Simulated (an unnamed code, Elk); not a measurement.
# SnSe (model structure) sheet: optical absorption, part 2 of 2

Wanted: the polarisability per area and the absorbance of a SnSe (model structure) sheet. The structure is a model built here, which may or may not match a known phase. The cell is first relaxed with the unnamed code.

Elk 11.2.3 (patched build); DFT, PBE, all-electron APW+lo, Dirac cores, scalar-relativistic bands, independent-particle optical response without local fields.

So far: The structure; Relaxation.

**3. Ground state**

The self-consistent density comes first; it also tells whether there is a gap, which decides the occupations and the need for a Drude term.

This step: DFT, PBE, all-electron APW+lo, Dirac cores, scalar-relativistic bands, ground state (Elk 11.2.3 (patched build)).

The cell differs from the one that the last finished run ended in (c 29.764 → 18.784 Å).

elk.in

```
tasks
  0
  120

xctype
  20

nempty
  12

lorbcnd
  .true.

rgkmax
  7.0

swidth
  0.0018375

maxscl
  100

epsengy
  1e-05

sppath
  './'

avec
  8.342425994435 0.000000000000 0.000000000000
  0.000000000000 8.105286446635 0.000000000000
  0.000000000000 0.000000000000 35.496275374268

atoms
  2
  'Sn.in'
  2
  0.916633929700 0.000000000000 0.573350775700   0.000 0.000 0.000
  0.416633929700 0.500000000000 0.426649224300   0.000 0.000 0.000
  'Se.in'
  2
  0.974366070300 1.000000000000 0.428793361400   0.000 0.000 0.000
  0.474366070300 0.500000000000 0.571206638600   0.000 0.000 0.000

ngridk
  7 8 1

vkloff
  0.5000 0.5000 0.0000
```

On the command line:

```console
$ OMP_NUM_THREADS=2 elk
```

Numbers of over 12 decimals in the logs are rounded to 6 here.

Log:

```text
┌─────────────────────────┐
│ Elk code version 11.2.3 │
└─────────────────────────┘

All units are atomic (Hartree, Bohr, etc.)

┌─────────────────────────────────────────────────┐
│ Ground-state run starting from atomic densities │
└─────────────────────────────────────────────────┘

Lattice vectors :
   8.342425994       0.000000000       0.000000000
   0.000000000       8.105286447       0.000000000
   0.000000000       0.000000000       35.49627537

Reciprocal lattice vectors :
  0.7531604489       0.000000000       0.000000000
   0.000000000      0.7751959599       0.000000000
   0.000000000       0.000000000      0.1770097071

Unit cell volume      :    2400.178357
Brillouin zone volume :   0.1033465753

Muffin-tin inner radius fraction :   0.1000000000E-01

Nuclei treated as point charges

Species : 1 (Sn)
 parameters loaded from : Sn.in
 name : tin
 nuclear charge    :   -50.00000000
 electronic charge :    50.00000000
 atomic mass :    216395.0922
 muffin-tin radius :    2.600000000
 number of radial points in muffin-tin :   1193
 inner part over the whole radius :   0.9914297220E-02
 number on inner part of muffin-tin    :    850
 approximate nuclear radius :   0.8828114845E-04
 number of mesh points to nuclear radius :    428
 atomic positions (lattice), magnetic fields (Cartesian) :
  1 :   0.00000000  0.00000000  0.00000000    0.00000000  0.00000000  0.00000000
  2 :   0.50000000  0.50000000  0.85329845    0.00000000  0.00000000  0.00000000

Species : 2 (Se)
 parameters loaded from : Se.in
 name : selenium
 nuclear charge    :   -34.00000000
 electronic charge :    34.00000000
 atomic mass :    143935.2749
 muffin-tin radius :    2.400000000
 number of radial points in muffin-tin :    993
 inner part over the whole radius :   0.9976188588E-02
 number on inner part of muffin-tin    :    703
 approximate nuclear radius :   0.7785908700E-04
 number of mesh points to nuclear radius :    342
 atomic positions (lattice), magnetic fields (Cartesian) :
  1 :   0.05773214  0.00000000  0.85544259    0.00000000  0.00000000  0.00000000
  2 :   0.55773214  0.50000000  0.99785586    0.00000000  0.00000000  0.00000000

Total number of atoms per unit cell :    4
Total muffin-tin volume :    263.0560249
 ratio of muffin-tin to unit cell volume :   0.1095985321

Spin treatment :
 spin-unpolarised

Number of Bravais lattice symmetries :    8
Number of crystal symmetries         :    4
Crystal has no inversion symmetry
Complex Hermitian eigensolver will be used

k-point grid :      7     8     1
k-point offset :   0.5000000000      0.5000000000       0.000000000
k-point set is reduced with full crystal symmetry group
Total number of k-points :       28

Muffin-tin radius times maximum |G+k| :    7.000000000
 using average radius
Maximum |G+k| for APW functions       :    2.800000000
Maximum (1/2)|G+k|²                   :    3.920000000
Maximum |G| for potential and density :    12.00000000
Constant for pseudocharge density :    8
 order of it for each species :   15  15
 order of it for pair densities of each species (exact exchange by exxq0 0: 15) :   11   9
Radial integration step length :    1

G-vector grid sizes :     32    32   140
Number of G-vectors :    70011

Maximum angular momentum used for
 APW functions            :    8
 outer part of muffin-tin :    6
 inner part of muffin-tin :    2

Total nuclear charge    :   -168.0000000
Total core charge       :    96.00000000
Total valence charge    :    72.00000000
Total excess charge     :    0.000000000
Total electronic charge :    168.0000000

Effective Wigner radius, rₛ :    1.505272779

Number of empty states         :     48
Total number of valence states :     85
Total number of core states    :     96

Conduction state local-orbitals added automatically
Third-order local-orbitals added for an l without core states : F
Total number of local-orbitals :    260

Exchange-correlation functional :     20     0     0
 Perdew-Burke-Ernzerhof, Phys. Rev. Lett. 77, 3865 (1996)
 gradient requirement :    1
 generalised gradient approximation (GGA)

Smearing type :    3
 Fermi-Dirac
Smearing width :   0.1837500000E-02
Effective electronic temperature (K) :    580.2366081

Mixing type :    3
 Broyden mixing, J. Phys. A: Math. Gen. 17, L317 (1984)

Kohn-Sham potential initialised from atomic data

┌──────────────────────────────┐
│ Self-consistent loop started │
└──────────────────────────────┘

┌─────────────────┐
│ Loop number : 1 │
└─────────────────┘

Energies :
 Fermi                       :    -0.105911
 sum of occupied eigenvalues :     -10329.827179276
 electron kinetic            :      17987.457675632
 core electron kinetic       :      17097.229609497
 Coulomb                     :     -34700.055962405
 Coulomb potential           :     -27644.060778769
 nuclear-nuclear             :      2483.5571304549
 electron-nuclear            :     -46733.514500870
 Hartree                     :      9549.9014080106
 Madelung                    :     -20878.025573021
 xc potential                :     -673.22407613950
 exchange                    :     -498.11694321850
 correlation                 :     -8.706822
 electron entropic           :    -0.17168113082239E-08
 total energy                :     -17219.422051620

Density of states at Fermi energy :   0.2927597132E-04
 (states/Hartree/unit cell)

Estimated indirect band gap :   0.5877630498E-01
 from k-point 4 to k-point 22
Estimated direct band gap   :   0.6122100391E-01
 at k-point 4

Charges :
 core                        :    96.00000000
 valence                     :    72.00000000
 interstitial                :    7.091668378
 muffin-tins (core leakage)
  species : 1 (Sn)
   atom 1                    :    47.82886148     (  0.6662851170E-04)
   atom 2                    :    47.82886148     (  0.6662851170E-04)
  species : 2 (Se)
   atom 1                    :    32.62530433     (  0.5757283225E-04)
   atom 2                    :    32.62530433     (  0.5757283225E-04)
 total in muffin-tins        :    160.9083316
 total calculated charge     :    168.0002980
 total charge                :    168.0000000
 error                       :   0.2980123269E-03

┌─────────────────┐
│ Loop number : 2 │
└─────────────────┘

Energies :
 Fermi                       :    -0.105172
 sum of occupied eigenvalues :     -10329.710988555
 electron kinetic            :      17987.000333332
 core electron kinetic       :      17096.951029372
 Coulomb                     :     -34700.031545180
 Coulomb potential           :     -27644.119856232
 nuclear-nuclear             :      2483.5571304549
 electron-nuclear            :     -46733.405447828
 Hartree                     :      9549.8167721930
 Madelung                    :     -20877.971617064
 xc potential                :     -672.59146565459
 exchange                    :     -498.11449625604
 correlation                 :     -8.706819
 electron entropic           :    -0.17593615458472E-08
 total energy                :     -17219.852527295

Density of states at Fermi energy :   0.3004299377E-04
 (states/Hartree/unit cell)

Estimated indirect band gap :   0.5871309529E-01
 from k-point 4 to k-point 22
Estimated direct band gap   :   0.6113721100E-01
 at k-point 4

Charges :
 core                        :    96.00000000
 valence                     :    72.00000000
 interstitial                :    7.095047034
 muffin-tins (core leakage)
  species : 1 (Sn)
   atom 1                    :    47.83144710     (  0.6660031763E-04)
   atom 2                    :    47.83144710     (  0.6660031763E-04)
  species : 2 (Se)
   atom 1                    :    32.62102938     (  0.5759892535E-04)
   atom 2                    :    32.62102938     (  0.5759892535E-04)
 total in muffin-tins        :    160.9049530
 total calculated charge     :    168.0002968
 total charge                :    168.0000000
 error                       :   0.2968453596E-03

RMS change in Kohn-Sham potential (target) :   0.1486780080     (  0.1000000000E-05)
Absolute change in total energy (target)   :   0.4304756750     (  0.1000000000E-04)

[... 13 loops left out ...]

┌──────────────────┐
│ Loop number : 16 │
└──────────────────┘

Energies :
 Fermi                       :    -0.38234557255546E-01
 sum of occupied eigenvalues :     -10319.213676074
 electron kinetic            :      17986.807058250
 core electron kinetic       :      17096.277555186
 Coulomb                     :     -34698.752763427
 Coulomb potential           :     -27645.351782399
 nuclear-nuclear             :      2483.5571304549
 electron-nuclear            :     -46729.534138194
 Hartree                     :      9547.2242443122
 Madelung                    :     -20876.076872228
 xc potential                :     -660.66895192501
 exchange                    :     -498.03335804214
 correlation                 :     -8.706045
 electron entropic           :    -0.57126277615783E-08
 total energy                :     -17218.685108039

Density of states at Fermi energy :   0.1048063333E-03
 (states/Hartree/unit cell)

Estimated indirect band gap :   0.5404726689E-01
 from k-point 5 to k-point 22
Estimated direct band gap   :   0.5608859613E-01
 at k-point 5

Charges :
 core                        :    96.00000000
 valence                     :    72.00000000
 interstitial                :    7.167692238
 muffin-tins (core leakage)
  species : 1 (Sn)
   atom 1                    :    47.96465254     (  0.6537232116E-04)
   atom 2                    :    47.96465254     (  0.6537232116E-04)
  species : 2 (Se)
   atom 1                    :    32.45150134     (  0.5790395790E-04)
   atom 2                    :    32.45150134     (  0.5790395790E-04)
 total in muffin-tins        :    160.8323078
 total calculated charge     :    168.0002199
 total charge                :    168.0000000
 error                       :   0.2198804853E-03

RMS change in Kohn-Sham potential (target) :   0.2173742531E-07 (  0.1000000000E-05)
Absolute change in total energy (target)   :   0.4456960596E-06 (  0.1000000000E-04)

Convergence targets achieved

┌──────────────────┐
│ Loop number : 17 │
└──────────────────┘

Energies :
 Fermi                       :    -0.38234549804480E-01
 sum of occupied eigenvalues :     -10319.213674880
 electron kinetic            :      17986.807059442
 core electron kinetic       :      17096.277556015
 Coulomb                     :     -34698.752764212
 Coulomb potential           :     -27645.351782969
 nuclear-nuclear             :      2483.5571304549
 electron-nuclear            :     -46729.534139105
 Hartree                     :      9547.2242444375
 Madelung                    :     -20876.076872728
 xc potential                :     -660.66895135333
 exchange                    :     -498.03335804817
 correlation                 :     -8.706045
 electron entropic           :    -0.57126299525985E-08
 total energy                :     -17218.685107638

Density of states at Fermi energy :   0.1048063766E-03
 (states/Hartree/unit cell)

Estimated indirect band gap :   0.5404726479E-01
 from k-point 5 to k-point 22
Estimated direct band gap   :   0.5608859414E-01
 at k-point 5

Charges :
 core                        :    96.00000000
 valence                     :    72.00000000
 interstitial                :    7.167692201
 muffin-tins (core leakage)
  species : 1 (Sn)
   atom 1                    :    47.96465255     (  0.6537232242E-04)
   atom 2                    :    47.96465255     (  0.6537232242E-04)
  species : 2 (Se)
   atom 1                    :    32.45150135     (  0.5790395526E-04)
   atom 2                    :    32.45150135     (  0.5790395526E-04)
 total in muffin-tins        :    160.8323078
 total calculated charge     :    168.0002199
 total charge                :    168.0000000
 error                       :   0.2198804710E-03

┌──────────────────────────────┐
│ Self-consistent loop stopped │
└──────────────────────────────┘

Wrote STATE.OUT
```

Hardware: 2 threads of Intel Xeon 6975P-C (Granite Rapids), shared host.

Numbers from this step:

- total energy: -17219 Ha
- Fermi energy: -1.040 eV
- DOS at the Fermi level: 3.85e-6 states/eV/cell
- gap on the k-mesh: 1.471 eV
- direct gap on the mesh: 1.526 eV

There is a gap, 1.47 eV on this mesh (points off the mesh can give less), so no carriers' term is needed.

**4. Independent particles**

The spectrum is a sum over vertical transitions between filled and empty bands at the fixed density, so many empty bands are needed.

This step: DFT, PBE, all-electron APW+lo, Dirac cores, scalar-relativistic bands, independent-particle optical response without local fields (Elk 11.2.3 (patched build)).

elk.in, as its differences from that of step 3:

```diff
@@ -1,4 +1,7 @@
 tasks
-  0
-  120
+  121
+
+optcomp
+  1 1
+  3 3
 
@@ -17,9 +20,7 @@
 swidth
-  0.0018375
+  0.0036749
 
-maxscl
-  100
-
-epsengy
-  1e-05
+wplot
+  400 100 0
+  0.0 0.91873
```

On the command line:

```console
$ OMP_NUM_THREADS=2 elk
```

Log:

```text
┌─────────────────────────────────┐
│ Elk code version 11.2.3 started │
└─────────────────────────────────┘

Info(readinput): the functional depends on the density's gradient
 muffin-tin radial points multiplied by    2.00000
 (not where nrmtscf is given)

┌────────────────────┐
│ Current task : 121 │
└────────────────────┘

Info(findsymcrys): atomic basis shift (lattice) :
  0.8336607030E-01   0.000000000      0.4266492243
See GEOMETRY.OUT for new atomic positions

Info(dielectric):
 dielectric tensor written to EPSILON_ij.OUT
 optical conductivity written to SIGMA_ij.OUT
 for components
  i = 1, j = 1
  i = 3, j = 3

┌──────────────────┐
│ Elk code stopped │
└──────────────────┘
```

This step gave:

```
static polarisability along x : 10.44 Å
```

The absorbance of the free sheet, E ∥ x has structure finer than the step of the table below, so its rows give means over 0.5 eV, whole bins alone (the curve runs from 0 to 15.4 eV). Peaks (eV: height): 1.56: 14.8, 2.00: 29.5, 3.19: 21.6, 4.19: 11.6, 6.50: 10.4, 7.69: 10.1.

Sum at mesh points, not converged in k; values under the direct gap are tails of Lorentzian lines. Absorbance of the free sheet, E ∥ x against photon energy; means over each step:

photon energy (eV), absorbance of the free sheet, E ∥ x (%) and a bar:
```
      0.5        0.1 
      1.0        0.8 #
      1.5        9.1 ##############
      2.0       18.8 ##############################
      2.5       13.1 #####################
      3.0       18.7 ##############################
      3.5       11.9 ###################
      4.0        9.2 ###############
      4.5        6.7 ###########
      5.0        6.3 ##########
      5.5        6.0 #########
      6.0        5.1 ########
      6.5        8.0 #############
      7.0        5.7 #########
      7.5        8.7 ##############
      8.0        8.6 ##############
      8.5        7.2 ###########
      9.0        6.2 ##########
      9.5        4.7 #######
     10.0        4.4 #######
     10.5        4.0 ######
     11.0        4.0 ######
     11.5        3.4 #####
     12.0        2.9 ####
     12.5        2.4 ####
     13.0        2.3 ###
     13.5        2.2 ###
     14.0        2.1 ###
     14.5        1.9 ###
     15.0        2.0 ###
```

The Im polarisability per area, E ∥ x has structure finer than the step of the table below, so its rows give means over 0.5 eV, whole bins alone (the curve runs from 0 to 15.4 eV). Peaks (eV: height): 1.56: 17.6, 2.00: 34.5, 3.19: 13.8.

Sum at mesh points, not converged in k; values under the direct gap are tails of Lorentzian lines. The Im polarisability per area, E ∥ x by photon energy; means over each step:

| photon energy (eV) | Im polarisability per area, E ∥ x (Å) |
| --- | --- |
| 0.5 | 0.283 |
| 1.0 | 1.16 |
| 1.5 | 10.5 |
| 2.0 | 19.6 |
| 2.5 | 9.56 |
| 3.0 | 12.2 |
| 3.5 | 6.43 |
| 4.0 | 4.00 |
| 4.5 | 2.55 |
| 5.0 | 2.13 |
| 5.5 | 1.83 |
| 6.0 | 1.40 |
| 6.5 | 2.12 |
| 7.0 | 1.36 |
| 7.5 | 1.99 |
| 8.0 | 1.86 |
| 8.5 | 1.44 |
| 9.0 | 1.17 |
| 9.5 | 0.825 |
| 10.0 | 0.731 |
| 10.5 | 0.627 |
| 11.0 | 0.593 |
| 11.5 | 0.479 |
| 12.0 | 0.388 |
| 12.5 | 0.315 |
| 13.0 | 0.281 |
| 13.5 | 0.260 |
| 14.0 | 0.236 |
| 14.5 | 0.205 |
| 15.0 | 0.214 |

**5. Summary of results**

```yaml
static_polarisability_along_x: 10.4 Å
```

**Reading.** At this level (PBE, independent particles) the SnSe sheet has a static in-plane polarisability of 10.44 Å and absorbs 9.9 % of green light at normal incidence. On the mesh the gap is 1.47 eV and the least direct gap 1.53 eV, so on this mesh the band edges lie at different points. Excitons and phonon-assisted transitions are missing, and so are local fields; PBE gaps are as a rule too small, which pulls the onset down and the polarisability up. Spin-orbit coupling is left out although heavy atoms are present. The curves end at 15 eV, about where the summed bands run out. In the base run the cell is 18.8 Å high, and the in-plane polarisability is (ε − 1) times that height over 4π; a run in another cell uses its own height. The sum runs over mesh points 0.20 Å⁻¹ apart with no interpolation, so peaks are partly noise of the mesh and static values carry its error. The mesh is shifted off Γ, so gaps read from it can miss the band edges. Besides steps told in other documents, this task had 4 steps that ran out of time; those not told in a step above aren't shown.

[Machine, clock and banner lines and Python warnings are left out of the logs.]

[Logs are printed without paths, hosts, clocks, repeated set-up lines and the standing remarks that a program may print on its own settings, such as how far it seeks lower states.]

[Hosts, paths, dates, database ids (printed as entryN), source tags and the programs' standing remarks are cut or masked in the printed files.]
